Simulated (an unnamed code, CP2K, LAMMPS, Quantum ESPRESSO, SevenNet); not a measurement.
# Amorphous 32Ga2O3-68GeO2 (mol %) (69 atoms) under volume change, by several methods

Aim: pressure against volume for amorphous 32Ga2O3-68GeO2 (mol %) (69 atoms), with plane waves as the reference.

Results are calculated, not measured.

### Step 1. Set-up

The cell holds 69 atoms (12 Ga, 13 Ge and 44 O), with edges of 10.14, 10.14 and 10.14 Å. Recipe: 69 atoms (12 Fe, 13 Ge, 44 O) placed at random at 3.75 g/cm³, melted at 5000 K for 10 ps at fixed volume with the Morse and Coulomb pair potential with partial charges (Pedone, Malavasi, Menziani, Cormack and Segre, J. Phys. Chem. B 110, 11780 (2006)). Quenched from 5000 K to 300 K at 20 K/ps and fixed volume, held 5 ps, then minimised at fixed cell. Then Fe was replaced by Ga and the cell scaled by 1.006 (the potential has no terms for the new elements, so the cell is a start for a DFT relaxation). Then the atoms were relaxed with SevenNet l3i5 in the fixed cell. Then the atoms were relaxed with CP2K double zeta, PBE.

Bonds by pair of elements; cutoffs follow the first minimum of g(r), held within bounds set by covalent radii, and pairs that aren't listed don't count as bonded:

| pair A-B | cutoff (Å) | bonds | mean length (Å) | spread (Å) | shortest (Å) | B about A | A about B |
| --- | --- | --- | --- | --- | --- | --- | --- |
| O-Ge | 2.23 | 52 | 1.79 | 0.034 | 1.74 | 1.18 | 4 |
| O-Ga | 2.43 | 53 | 1.96 | 0.104 | 1.81 | 1.21 | 4.42 |

### Step 2. The reference input

Quantum ESPRESSO 7.5: Kohn-Sham DFT, PBE, SSSP efficiency 1.3.0 pseudopotentials, plane waves. Its input, pw.in, for the unchanged cell:

```
&control
  calculation = 'scf'
  pseudo_dir = './pseudo'
  outdir = './tmp'
  disk_io = 'none'
  tprnfor = .true.
  tstress = .true.
/
&system
  ibrav = 0
  nat = 69
  ntyp = 3
  ecutwfc = 70
  ecutrho = 560
  nosym = .true.
  occupations = 'smearing'
  smearing = 'fd'
  degauss = 0.003675
/
&electrons
  conv_thr = 3.5e-07
  electron_maxstep = 100
  mixing_beta = 0.4
  mixing_mode = 'plain'
  diagonalization = 'david'
/
ATOMIC_SPECIES
Ga 69.723 Ga.upf
Ge 72.630 Ge.upf
O 15.999 O.upf
CELL_PARAMETERS angstrom
10.14380 0.00000 0.00000
0.00000 10.14380 0.00000
0.00000 0.00000 10.14380
ATOMIC_POSITIONS crystal
Ga 0.68523 0.77233 0.76363
Ga 0.12813 0.97771 0.97128
Ga 0.40998 0.94219 0.70632
Ga 0.90834 0.23451 0.92762
[... 63 atom lines left out ...]
O 0.82495 0.83658 0.17415
O 0.80674 0.20582 0.77501
K_POINTS gamma
```

```console
$ OMP_NUM_THREADS=1 mpirun -np 4 pw.x -in pw.in > output.txt
```

The job ended after 4.9 min (4 MPI ranks of Arm Neoverse V2, shared host; peak memory 3.9 GiB).

It converged with an r.m.s. force component of 0.067 eV/Å and a pressure of -5.3 GPa.

### Step 3. Levels of theory

Every level solves the same cells as single points. CPU time is summed over a level's finished runs, on a host shared with the other runs, so it is rough; the force column is the median over cells of the r.m.s. difference of force components from the reference.

```
        level                   basis or training data  k-points  runs finished  CPU time  peak memory (GiB)  force difference (meV/Å)
      QE, PBE  plane waves, SSSP efficiency, 70/560 Ry         Γ         4 of 4    74 min                4.0                 reference
SevenNet l3i5       trained on PBE(+U) plane-wave data         -         4 of 4         -                  -                        45
```

Runs without a converged result: CP2K 2026.2, 1 relaxation (not converged). A level enters a table below only where it finished every cell that the table needs.

The reference's own r.m.s. force component runs from 64 to 68 meV/Å over these cells.

### Step 4. Pressure against volume

The cell is scaled evenly, and at each volume CP2K double zeta, PBE relaxes the atoms again before the single points. The unchanged volume is 15.127 Å³ an atom. Pressures in GPa:

| level | -6 % | -3 % | 0 | +3 % |
| --- | --- | --- | --- | --- |
| QE, PBE | -2.08 | -3.87 | -5.30 | -6.62 |
| SevenNet l3i5 | -2.13 | -3.90 | -5.31 | -6.59 |

Energy less that of the unchanged cell at the same level, in meV an atom:

| level | -6 % | -3 % | +3 % |
| --- | --- | --- | --- |
| QE, PBE | -15.08 | -9.81 | 13.85 |
| SevenNet l3i5 | -16.44 | -10.27 | 13.97 |

### Step 5. Moduli

From the three volumes nearest the unchanged one: B from the slope of pressure against ln V and from the curvature of the energy, the pressure that the slope of the energy implies, and the volume change at which the printed pressure crosses zero (a dash if it doesn't within the range).

| level | B from pressures (GPa) | B from energies (GPa) | printed pressure (GPa) | pressure from energies (GPa) | zero pressure at (%) |
| --- | --- | --- | --- | --- | --- |
| QE, PBE | 45.8 | 47.5 | -5.30 | -4.18 | - |
| SevenNet l3i5 | 44.9 | 43.5 | -5.31 | -4.28 | - |

As a check by hand on the reference: from -3 to +3 % the pressure falls by 2.75 GPa while ln V grows by 0.0600, a ratio of 45.8 GPa.

Gap between the highest filled and the lowest empty level on the runs' k-points, in eV:

| level | -6 % | -3 % | 0 | +3 % |
| --- | --- | --- | --- | --- |
| QE, PBE | 2.06 | 1.92 | 1.75 | 1.68 |

### Step 6. Outcome

The plane-wave reference (PBE) gives a bulk modulus of 45.8 GPa from its pressures, at a volume where its pressure is -5.30 GPa, and the pressure stays negative over the whole range. Learned potentials: SevenNet l3i5 44.9 GPa (-2 %); its pressure lies -0.00 GPa from the reference's. Moduli from the energies run from 44 to 48 GPa, within 10 % of those from pressures.

The reference's gap falls as the cell grows, from 2.06 eV at -6 % to 1.68 eV at +3 %.

Caveats: The atoms follow CP2K double zeta, PBE, not each level's own minimum, so these moduli only approach relaxed ones and hang on that choice. Three points at finite strain give rough moduli, at the given volume rather than at zero pressure. Pressures at a fixed plane-wave cutoff or in a small atom-centred basis hold some basis error. The quench rate of 20 K/ps is many orders above laboratory rates, so the cell is likely richer in defects and strain than a real sample. The reference samples only Γ, in a cell whose shortest periodic width is 10 Å. The reference isn't exact: its cutoffs and mesh weren't converged further here. Spin–orbit coupling is left out. Where levels are smeared, the DFT runs use Fermi–Dirac occupations at 580 K (0.05 eV), and energies are free energies.

[Logs are printed without paths, hosts, clocks, repeated set-up lines and the standing remarks that a program may print on its own settings, such as how far it seeks lower states.]

[Hosts, paths, dates, database ids (printed as entryN), source tags and the programs' standing remarks are cut or masked in the printed files.]
